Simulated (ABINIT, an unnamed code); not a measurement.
Planning a run of ABINIT 10.8.3 on BAs (P6_3mc). The input:

```
acell 3*1.0 Angstrom
rprim 
  3.390934005812 -0.000000000003 0.000000000000
  -1.695467002904 2.936634991591 0.000000000000
  0.000000000000 0.000000000000 5.609546000000
ntypat 2
znucl 5 33
natom 4
typat 1 1 2 2
xred 
  0.333333333333 0.666666666667 0.374676000000
  0.666666666667 0.333333333333 0.874676000000
  0.333333333333 0.666666666667 0.000323000000
  0.666666666667 0.333333333333 0.500323000000
pp_dirpath "pseudos"
pseudos "B.upf, As.upf"
ecut 44
iscf -2
irdden 1
kptopt 0
nkpt 75
kpt 
  0.00000000 0.00000000 0.00000000
  0.06250000 0.00000000 0.00000000
  0.12500000 0.00000000 0.00000000
  0.18750000 0.00000000 0.00000000
  0.25000000 0.00000000 0.00000000
  0.31250000 0.00000000 0.00000000
  0.37500000 0.00000000 0.00000000
  0.43750000 0.00000000 0.00000000
  0.50000000 0.00000000 0.00000000
  0.47916667 0.04166667 0.00000000
  0.45833333 0.08333333 0.00000000
  0.43750000 0.12500000 0.00000000
  0.41666666 0.16666666 0.00000000
  0.39583333 0.20833333 0.00000000
  0.37500000 0.25000000 0.00000000
  0.35416666 0.29166666 0.00000000
  0.33333333 0.33333333 0.00000000
  0.29166666 0.29166666 0.00000000
  0.25000000 0.25000000 0.00000000
  0.20833333 0.20833333 0.00000000
  0.16666666 0.16666666 0.00000000
  0.12500000 0.12500000 0.00000000
  0.08333333 0.08333333 0.00000000
  0.04166667 0.04166667 0.00000000
  0.00000000 0.00000000 0.00000000
  0.00000000 0.00000000 0.06250000
  0.00000000 0.00000000 0.12500000
  0.00000000 0.00000000 0.18750000
  0.00000000 0.00000000 0.25000000
  0.00000000 0.00000000 0.31250000
  0.00000000 0.00000000 0.37500000
  0.00000000 0.00000000 0.43750000
  0.00000000 0.00000000 0.50000000
  0.06250000 0.00000000 0.50000000
  0.12500000 0.00000000 0.50000000
  0.18750000 0.00000000 0.50000000
  0.25000000 0.00000000 0.50000000
  0.31250000 0.00000000 0.50000000
  0.37500000 0.00000000 0.50000000
  0.43750000 0.00000000 0.50000000
  0.50000000 0.00000000 0.50000000
  0.47916667 0.04166667 0.50000000
  0.45833333 0.08333333 0.50000000
  0.43750000 0.12500000 0.50000000
  0.41666666 0.16666666 0.50000000
  0.39583333 0.20833333 0.50000000
  0.37500000 0.25000000 0.50000000
  0.35416666 0.29166666 0.50000000
  0.33333333 0.33333333 0.50000000
  0.29166666 0.29166666 0.50000000
  0.25000000 0.25000000 0.50000000
  0.20833333 0.20833333 0.50000000
  0.16666666 0.16666666 0.50000000
  0.12500000 0.12500000 0.50000000
  0.08333333 0.08333333 0.50000000
  0.04166667 0.04166667 0.50000000
  0.00000000 0.00000000 0.50000000
  0.50000000 0.00000000 0.50000000
  0.50000000 0.00000000 0.43750000
  0.50000000 0.00000000 0.37500000
  0.50000000 0.00000000 0.31250000
  0.50000000 0.00000000 0.25000000
  0.50000000 0.00000000 0.18750000
  0.50000000 0.00000000 0.12500000
  0.50000000 0.00000000 0.06250000
  0.50000000 0.00000000 0.00000000
  0.33333333 0.33333333 0.50000000
  0.33333333 0.33333333 0.43750000
  0.33333333 0.33333333 0.37500000
  0.33333333 0.33333333 0.31250000
  0.33333333 0.33333333 0.25000000
  0.33333333 0.33333333 0.18750000
  0.33333333 0.33333333 0.12500000
  0.33333333 0.33333333 0.06250000
  0.33333333 0.33333333 0.00000000
istwfk *1
nband 33
nbdbuf 2
tolwfr 1e-08
nstep 40
prtwf 0
prtvol 0
indata_prefix "in"
outdata_prefix "out"
tmpdata_prefix "tmp"
```

```sh
OMP_NUM_THREADS=1 mpirun -n 4 abinit run.abi > log
```

How long will it take on 4 MPI ranks of Arm Neoverse V2, shared host, and how much memory?

It took 52 s; on shared hardware allow 26 s to 1.7 min. Peak host memory was 0.47 GiB.

[Paths, hosts, dates, memory and timing lines, banners, echoed tables and standing remarks are left out of the program output.]

[Logs are printed without paths, hosts, clocks, repeated set-up lines and the standing remarks that a program may print on its own settings, such as how far it seeks lower states.]

[Runs of the session that timed out or met a known fault of the program may be left out.]

[Hosts, paths, dates, database ids (printed as entryN), source tags and the programs' standing remarks are cut or masked in the printed files.]

[G0W0 gaps are taken among the corrected bands and points alone; a level outside them can change the order at an edge.]

[Where the unnamed code stands beside ABINIT at settings called matched, ABINIT's density can come from a denser mesh and the files from another edition; pairs whose starting gaps differed by over 0.03 eV were left out, so agreement reads better than it is.]
